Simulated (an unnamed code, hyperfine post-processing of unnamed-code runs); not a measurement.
## 17O NMR of paramagnetic Gd2SO2

Wanted: contact shifts and dipolar anisotropies of 17O and 33S in paramagnetic Gd2SO2 at 320 K.

Calculated with the unnamed code; DFT, PBEsol+U, plane-wave PAW, default files (PAW set soft_2), collinear spin, scalar-relativistic.

### Step 1. The starting structure

The structure is trigonal, space group P-3m1 (No. 164). Conventional cell: a = 3.851 Å, b = 3.851 Å, c = 6.664 Å, α = 90.00°, β = 90.00°, γ = 120.00°. Nearest to Gd lie 4 O at 2.30 to 2.31 Å and 3 S at 2.91 Å. Nearest to S lie 6 Gd at 2.91 Å. O has 4 Gd at 2.30 to 2.31 Å nearest. Farther neighbours and most contacts between anions are not listed.

The cell is an entry of the Crystallography Open Database; it need not be the form that is stable at ambient conditions. The atoms were relaxed beforehand at this level of theory at fixed cell, with all moments parallel.

### Step 2. The ferromagnetic state

With all Gd moments parallel, the spin density at each nucleus is that of the fully magnetised paramagnet. A Hubbard U holds the open shell closer to the ion than the plain functional does, which changes how much spin reaches the ligands.

input.yaml

```yaml
crystal:
  lattice:
    - [3.851, 0.0, 0.0]
    - [-1.9255, 3.33506383, 0.0]
    - [0.0, 0.0, 6.664]
  atoms:
    - { symbol: Gd, position: [0.3333333333, 0.6666666667, 0.7182011691], spin: 7.0 }
    - { symbol: Gd, position: [0.6666666667, 0.3333333333, 0.2817988309], spin: 7.0 }
    - { symbol: S, position: [0.0, 0.0, 0.0] }
    - { symbol: O, position: [0.6666666667, 0.3333333333, 0.6289863561] }
    - { symbol: O, position: [0.3333333333, 0.6666666667, 0.3710136439] }
magnetization:
  spin_polarized: true
kpoints:
  mp_grid: { grid: [6, 6, 3] }
scf:
  lower_state_search: "off"
  occupations: { method: fermi_dirac, width: 0.02 }
hamiltonian:
  xc: pbesol
  hubbard: [{ species: Gd, l: f, u_eff: 4 }]
output:
  efg:
    contact_densities: true
    quadrupole_moments_barn: { Gd: 1.27, S: -0.0694, O: -0.02558 }
  forces: false
  write_density: true
  write_potential: true
  elf: true
  volumetric_format: npy
```

On the command line:

```sh
$ dft run input.yaml --threads 4 --pin off --max-ram 8192MiB --backend cpu --events-out ev --progress --plain --runs-dir out
```

Numbers of over 12 decimals in the logs are rounded to 6 here.

What it wrote:

```text
[a pick of lines, long numbers rounded; other set-up, energy and force rows are left out]
Functional definition: PBEsol
Crystal: 5 atoms, lattice volume = 85.588 Å³
Basis set: ecut = 420 eV, 1655 PW (Γ)
Symmetry: 12 space group operations
Magnetic group: BNS 164.85 (UNI 1315), of the structure as read, at distance tolerance 4.4e-5 Å
k-points: 17 of 108
Functional: x = pbesol(κ = 0.804, μ = 0.123457), c = pbesol(β = 0.046)
SCF iter   1: F=—  HF=-20467.747683 eV  |F-HF|=—  |Δ(HF+E_count)|=         —  Δρ=2.44e-1 (↑2.26e-1 ↓2.44e-1)  dr2=7.38e0  dr2_m=4.21e1  M=14.000 μB ∫|m|=14.573 μB  β_m=1.00  ethr=3.10e-3  ⟨swp⟩=5.8  Hψ=5105  notcnv=0
preconditioner: auto → Resta (q_TF=auto, 2.527 Å⁻¹)  ε∞=6.2  [insulator: Δε(μ)=1.932 eV  Ē_g=12.466 eV  σ=0.020 eV  W_gap=1.00  n_scr=22 (ndim 8)  ℏωp=28.4 eV  f_vac=0.000  D(μ)=0.00/eV (n_scr^D=0)  ε∞_Penn≈6.2]
SCF iter   2: F=—  HF=-20459.993183 eV  |F-HF|=—  |Δ(HF+E_count)|=    7.75e0  Δρ=3.20e-2 (↑2.11e-2 ↓3.20e-2)  dr2=1.75e0  dr2_m=2.89e-1  M=14.000 μB ∫|m|=14.284 μB  β_m=1.00  ethr=3.10e-3  ⟨swp⟩=2.6  Hψ=3028  notcnv=0  defer=142
SCF iter   3: F=—  HF=-20466.231221 eV  |F-HF|=—  |Δ(HF+E_count)|=    6.24e0  Δρ=1.14e-2 (↑1.14e-2 ↓9.21e-3)  dr2=6.04e-1  dr2_m=4.44e-3  M=14.000 μB ∫|m|=14.184 μB  β_m=1.00  ethr=3.10e-3  ⟨swp⟩=3.1  Hψ=2623  notcnv=0  defer=143
SCF iter   4: F=—  HF=-20469.843693 eV  |F-HF|=—  |Δ(HF+E_count)|=    3.61e0  Δρ=4.87e-3 (↑4.87e-3 ↓3.70e-3)  dr2=8.01e-2  dr2_m=2.50e-3  M=14.000 μB ∫|m|=14.173 μB  β_m=0.30  ethr=1.12e-3  ⟨swp⟩=3.5  Hψ=3005  notcnv=0  defer=140
SCF iter   5: F=—  HF=-20471.555315 eV  |F-HF|=—  |Δ(HF+E_count)|=    1.71e0  Δρ=3.78e-3 (↑3.78e-3 ↓3.05e-3)  dr2=2.69e-2  dr2_m=2.79e-3  M=14.000 μB ∫|m|=14.171 μB  β_m=0.30  ethr=1.48e-4  ⟨swp⟩=3.6  Hψ=3111  notcnv=0  defer=134
SCF iter   6: F=—  HF=-20472.357185 eV  |F-HF|=—  |Δ(HF+E_count)|=   8.02e-1  Δρ=2.91e-3 (↑2.91e-3 ↓2.78e-3)  dr2=1.64e-2  dr2_m=2.77e-3  M=14.000 μB ∫|m|=14.168 μB  β_m=0.65  ethr=4.98e-5  ⟨swp⟩=2.6  Hψ=2767  notcnv=0  defer=134
SCF iter   7: F=—  HF=-20473.150065 eV  |F-HF|=—  |Δ(HF+E_count)|=   7.93e-1  Δρ=1.80e-3 (↑1.80e-3 ↓7.63e-4)  dr2=3.44e-3  dr2_m=1.05e-3  M=14.000 μB ∫|m|=14.168 μB  β_m=0.65  ethr=3.03e-5  ⟨swp⟩=4.1  Hψ=3284  notcnv=0  defer=134
SCF iter   8: F=—  HF=-20473.149751 eV  |F-HF|=—  |Δ(HF+E_count)|=   3.14e-4  Δρ=5.74e-4 (↑4.15e-4 ↓5.74e-4)  dr2=1.17e-3  dr2_m=9.16e-5  M=14.000 μB ∫|m|=14.168 μB  β_m=0.70  ethr=6.37e-6  ⟨swp⟩=2.9  Hψ=2797  notcnv=0  defer=132
SCF iter   9: F=—  HF=-20473.149922 eV  |F-HF|=—  |Δ(HF+E_count)|=   1.71e-4  Δρ=3.48e-4 (↑3.48e-4 ↓2.52e-4)  dr2=4.93e-4  dr2_m=2.33e-5  M=14.000 μB ∫|m|=14.170 μB  β_m=0.81  ethr=2.17e-6  ⟨swp⟩=2.6  Hψ=2212  notcnv=0  defer=132
SCF iter  10: F=—  HF=-20473.150032 eV  |F-HF|=—  |Δ(HF+E_count)|=   1.09e-4  Δρ=2.20e-4 (↑2.20e-4 ↓1.93e-4)  dr2=1.75e-4  dr2_m=3.26e-6  M=14.000 μB ∫|m|=14.170 μB  β_m=0.76  ethr=9.13e-7  ⟨swp⟩=2.1  Hψ=1871  notcnv=0  defer=129
SCF iter  11: F=—  HF=-20473.150045 eV  |F-HF|=—  |Δ(HF+E_count)|=   1.31e-5  Δρ=7.75e-5 (↑7.51e-5 ↓7.75e-5)  dr2=2.79e-5  dr2_m=8.71e-8  M=14.000 μB ∫|m|=14.170 μB  β_m=0.78  ethr=3.23e-7  ⟨swp⟩=2.0  Hψ=1900  notcnv=0  defer=129
SCF iter  12: F=—  HF=-20473.150050 eV  |F-HF|=—  |Δ(HF+E_count)|=   5.38e-6  Δρ=1.28e-5 (↑1.28e-5 ↓1.11e-5)  dr2=7.59e-7  dr2_m=8.36e-9  M=14.000 μB ∫|m|=14.171 μB  β_m=0.89  ethr=5.16e-8  ⟨swp⟩=2.0  Hψ=1876  notcnv=0  defer=129
iter 13 met the thresholds in force, and the SCF goes on: an eigenvalue changes by 0.07 meV, over its tolerance of 0.06 meV (output.eigenvalues, Limitations)
SCF iter  13: F=-20473.150050 eV  HF=-20473.150050 eV  |F-HF|=3.05e-9  |Δ(HF+E_count)|=   2.78e-7  Δρ=2.07e-6 (↑1.62e-6 ↓2.07e-6)  dr2=1.10e-8  dr2_m=7.58e-10  M=14.000 μB ∫|m|=14.171 μB  β_m=0.95  ethr=1.85e-10  ⟨swp⟩=10.3  Hψ=6540  notcnv=0
SCF iter  14: F=-20473.150050 eV  HF=-20473.150050 eV  |F-HF|=7.28e-11  |Δ(HF+E_count)|=   5.92e-9  Δρ=4.40e-7 (↑4.40e-7 ↓4.16e-7)  dr2=6.28e-10  dr2_m=1.79e-11  M=14.000 μB ∫|m|=14.171 μB  ethr=2.04e-11  ⟨swp⟩=1.1  Hψ=3738  notcnv=0
SCF 1 converged in 14 iterations: F = -20473.150050 eV  dr2 = 6.28e-10
SCF converged after 14 iterations
an eigenvalue changed by more than its tolerance at an iteration that met the thresholds in force, so the SCF went on 1 time: the last check found none over its tolerance
Magnetization: 14.0000 μB (34.0000 up, 20.0000 down)
Absolute magnetization: 14.1705 μB (∫|ρ↑−ρ↓|, with the PAW one-centre terms)
Per-site moments (μB) at R_I (Å): [(6.841749, 0.949365), (6.841749, 0.949365), (-0.024369, 1.200505), (-0.026044, 0.949365), (-0.026044, 0.949365)]
Free energy (F): -20473.150050 eV
Fermi energy:    12.194116 eV
--- PAW observables at the nuclei: V_zz in 10²¹ V/m², potentials from the cell's mean, atoms counted from 1 ---
  atom   1  Gd V_zz =    +1.567703   η = 0.0000   by run symmetry: allowed   C_q = +48.1417 MHz
            electrostatic potential = -11776.687978 V   contact ρ = 3977465.683266 e/Å³   contact ρ_s (e/Å³): all electrons +5.827883, valence +77.152720
  atom   2  Gd V_zz =    +1.567703   η = 0.0000   by run symmetry: allowed   C_q = +48.1417 MHz
            electrostatic potential = -11776.687978 V   contact ρ = 3977465.683266 e/Å³   contact ρ_s (e/Å³): all electrons +5.827883, valence +77.152720
  atom   3  S  V_zz =    +1.503456   η = 0.0000   by run symmetry: allowed   C_q = -2.5229 MHz
            electrostatic potential = -1639.448551 V   contact ρ = 19697.211352 e/Å³   contact ρ_s (e/Å³): all electrons -0.219890, valence -0.226637
  atom   4  O  V_zz =    -1.292534   η = 0.0000   by run symmetry: allowed   C_q = +0.7995 MHz
            electrostatic potential = -627.501672 V   contact ρ = 2143.572777 e/Å³   contact ρ_s (e/Å³): all electrons -0.221471, valence -0.268749
  atom   5  O  V_zz =    -1.292534   η = 0.0000   by run symmetry: allowed   C_q = +0.7995 MHz
            electrostatic potential = -627.501672 V   contact ρ = 2143.572777 e/Å³   contact ρ_s (e/Å³): all electrons -0.221471, valence -0.268749
--- Band table (eV; the first three rows and the last of 34) ---
  k-point 0 ↑: bands = ["-32.5053", "-32.4668", "-10.5856", "-9.8410", "-9.8410", "-9.7612", "-9.7612", "-9.7557", "-5.7078", "-5.5714", "-0.1279", "5.7253", "5.7807", "5.7807", "5.8016", "5.8016", "5.8702", "5.8953", "5.9161", "5.9254", "5.9254", "5.9283", "5.9283", "5.9650", "5.9683", "7.5118", "7.5118", "7.6034", "7.9133", "7.9133", "8.0356", "10.5809", "10.8191", "10.8191", "13.9129", "14.8159", "14.8159", "15.4167", "16.5554", "16.5554", "16.7263"]
  k-point 1 ↑: bands = ["-32.5034", "-32.4687", "-10.5337", "-9.8383", "-9.8383", "-9.8329", "-9.7640", "-9.7640", "-5.7088", "-5.5080", "-0.2136", "5.7696", "5.7757", "5.7757", "5.7911", "5.7911", "5.8204", "5.9023", "5.9384", "5.9384", "5.9475", "5.9475", "5.9652", "5.9681", "5.9989", "7.2587", "7.3476", "7.3476", "8.0479", "8.0479", "8.7784", "9.9020", "10.8998", "10.8998", "14.2968", "15.1397", "15.1397", "15.6265", "15.9791", "15.9791", "16.9605"]
  k-point 2 ↑: bands = ["-32.4971", "-32.4632", "-10.5865", "-10.0800", "-9.8959", "-9.8734", "-9.7797", "-9.7503", "-5.4957", "-5.3680", "-0.0915", "5.7177", "5.7638", "5.7890", "5.8117", "5.8138", "5.8827", "5.8967", "5.9101", "5.9128", "5.9233", "5.9245", "5.9392", "5.9593", "5.9597", "7.0129", "7.6406", "7.6647", "8.0133", "8.2411", "8.7358", "9.8651", "10.4096", "10.5332", "14.3868", "14.9876", "15.3475", "16.2337", "16.2368", "16.5625", "16.6867"]
  k-point 16 ↓: bands = ["-29.4097", "-29.4097", "-9.0900", "-9.0900", "-8.0330", "-7.8750", "-7.6625", "-7.6625", "-4.2232", "-4.2232", "0.2430", "7.3787", "7.3787", "7.7941", "8.5183", "8.5183", "9.0238", "9.5444", "9.6080", "9.6080", "14.1479", "14.9159", "14.9665", "14.9665", "15.0503", "15.1058", "15.1058", "15.1391", "15.1391", "15.1804", "15.2548", "15.2548", "15.3209", "15.3209", "15.4050", "16.0107", "17.0556", "17.0556", "17.9955", "18.0918", "18.0918"]
Occupation matrices written to <dir>
```

Wall time 6.3 s (4 threads of Arm Neoverse V1, shared host); peak memory 0.57 GiB.

The cell holds 14.00 μB on 2 Gd, so S = 3.50. The contact field is B = (2μ₀/3) μB ρ_s, 7.769 T for 1 e/Å³, and A_iso = γB/(2πS) sums over all ions. The valence part leaves out the polarisation of the shells that the files keep in the core (H has none; for Li and Na most or all inner electrons count as valence):

```tsv
site	atom	atoms in cell	links to Gd	field (T)	valence part (T)	A_iso (MHz)
O	4	2	bonded to 4 Gd at 2.30 to 2.31 Å	-1.72	-2.09	2.84
S	3	1	bonded to 6 Gd at 2.91 Å	-1.71	-1.76	-1.60
```

Spin density in the ac plane at fractional y = 0.333, with atoms of Gd and O within 0.2 Å of it.

Ten even steps from '0' (0 e/Å³) to '9' (13 e/Å³), each cell a mean:
```
00000000000000
00000000000000
00000000000000
00000000000000
00000000000000
00000000000000
00000000000000
00000000000000
00000000000000
00000000000000
00000000000000
00000000000000
00000000000000
00000000000000
00000000011000
00000000354100
00000001698300
00000001597200
00000000243100
00000000000000
00000000000000
00000000000000
00000000000000
00000000000000
```
Columns run along a (3.9 Å), rows up along c (6.7 Å). Atoms in or near the plane, at fractional coordinates: Gd at (0.67, 0.28), O at (0.67, 0.63).

### Step 3. Spin flips

Above the ordering point the moments are not free: their couplings set the Weiss constant, which scales every shift. Reversing one ion measures these couplings, and shows at once how much of each shift that ion sends.

input.yaml, the sections that differ from step 2:

```yaml
crystal:
  lattice:
    - [3.851, 0.0, 0.0]
    - [-1.9255, 3.33506383, 0.0]
    - [0.0, 0.0, 6.664]
  atoms:
    - { symbol: Gd, position: [0.3333333333, 0.6666666667, 0.7182011691], spin: -6.8 }
    - { symbol: Gd, position: [0.6666666667, 0.3333333333, 0.2817988309], spin: 6.8 }
    - { symbol: S, position: [0.0, 0.0, 0.0] }
    - { symbol: O, position: [0.6666666667, 0.3333333333, 0.6289863561] }
    - { symbol: O, position: [0.3333333333, 0.6666666667, 0.3710136439] }
output:
  efg:
    contact_densities: true
    quadrupole_moments_barn: { Gd: 1.27, S: -0.0694, O: -0.02558 }
  forces: false
# magnetization, kpoints, scf, hamiltonian: as in step 2
```

What it wrote:

```text
[a pick of lines, long numbers rounded; other set-up, energy and force rows are left out]
[...]
atom   1  Gd V_zz =    +1.570169   η = 0.0000   by run symmetry: allowed   C_q = +48.2175 MHz
[...]
atom   2  Gd V_zz =    +1.570171   η = 0.0000   by run symmetry: allowed   C_q = +48.2175 MHz
[...]
atom   3  S  V_zz =    +1.515918   η = 0.0000   by run symmetry: allowed   C_q = -2.5438 MHz
[...]
atom   4  O  V_zz =    -1.286553   η = 0.0000   by run symmetry: allowed   C_q = +0.7958 MHz
[...]
atom   5  O  V_zz =    -1.286553   η = 0.0000   by run symmetry: allowed   C_q = +0.7958 MHz
[...]
Occupation matrices written to <dir>
```

It took 8 s on 4 threads; peak memory 0.48 GiB.

The parallel state has -20473.1501 eV at zero smearing. Each flip reverses one ion with all its periodic images. It gives an energy and, by half the change of the contact field, the share of that set of ions in each shift at 320 K (ppm; atoms of one site can get unlike shares):

```tsv
atom reversed	energy (eV)	change (meV)	O	S
Gd1	-20473.1568	-6.7	-8960 / -1880	-5380
```

In mean-field theory Θ = ΔE (S + 1) / (6 S k_B): Θ = -17 K. Couplings between an ion and its own images are missing, and in this cell images lie no farther than 1.2 times the shortest distance between magnetic ions, so couplings that may matter are lost and this Θ is not relied on. Θ = 0 is used for the shifts.

### Step 4. Cost against result

Spin transfer to the ligands hangs on how far the functional delocalises the open shell, so other levels show how much the fields depend on it.

Contact fields (T) with all moments parallel; times on 4 threads of Arm Neoverse V1, shared host. B3LYP ran on a 4×4×2 mesh, against 6×6×3 for the first row. Each level takes the cutoff that its files ask for.

```tsv
level	moment (μB)	time	O	S
PBEsol +U Gd 4 eV	14.00	6.3 s	-1.72	-1.71
PBEsol +U Gd 8 eV	14.00	5.3 s	-2.02	-2.15
r2SCAN	14.00	20 s	-2.20	-2.38
B3LYP	14.00	21 s	-1.40	-1.27
```

### Step 5. Scaling to the paramagnet

The shift is δ = B · g μB (S + 1) / (3 k_B (T − Θ)) with g = 2; at 320 K and Θ = 0 K one tesla gives 6297 ppm. The anisotropy is a sum over point dipoles on the Gd ions, scaled alike; on atoms bound to Gd, spin in their own p shell adds an anisotropy that this leaves out.

```tsv
site	nucleus	δ_iso (ppm)	with the calculated Θ	reduced anisotropy (ppm)	asymmetry
O	17O	-10800	-10300	-2020	0.00
S	33S	-10800	-10200	2660	0.00
```

The reduced anisotropy is δ_zz − δ_iso, with zz the principal value farthest from δ_iso. The Weiss constant adds its own doubt: exchange couplings from semilocal functionals with a U can miss even their sign, and a Θ lower by 100 K would lower every shift by 24 %.

### Step 6. Results

```yaml
spin_of_gd: 3.50
weiss_constant_mean_field_rough_not_used: -17 K
17o_contact_shift_at_320_k_theta_0_k: -10800 ppm
33s_contact_shift_at_320_k_theta_0_k: -10800 ppm
```

What this shows: At 320 K the Gd moments shift 17O on O by -10800 ppm and 33S on S by -10800 ppm, scaled with a pure Curie law. No measured Weiss constant is at hand, and the one from single flips is too rough to scale with, so the shifts are given for a pure Curie law; each 30 K of Θ would move them by about 9 %. The calculated Θ of -17 K would multiply them by 0.95. Over the levels shown that keep the moment, the field at O runs from -2.20 T (r2SCAN) to -1.40 T (B3LYP). 2 further runs of this session (trial settings, or flips that did not finish) are not shown. All this holds only well above the ordering temperature and the strongest exchange, neither of which is computed. The orbital (chemical) shift and the pseudocontact shift from g anisotropy are not included. The contact density that the log prints at Gd itself is not to be used: it has the opposite sign to measured fields of 4f⁷ ions. Fields at its neighbours can be tens of per cent off. For anions bound to the magnetic ion the point-dipole anisotropy lacks the spin in their own p orbitals, and their lines are broad and relax fast. The dipole sum is for a spherical crystallite; bulk susceptibility, which broadens real lines, and quadrupolar couplings are left out.

[Logs are printed without paths, hosts, clocks, repeated set-up lines and the standing remarks that a program may print on its own settings, such as how far it seeks lower states.]

[Hosts, paths, dates, database ids (printed as entryN), source tags and the programs' standing remarks are cut or masked in the printed files.]
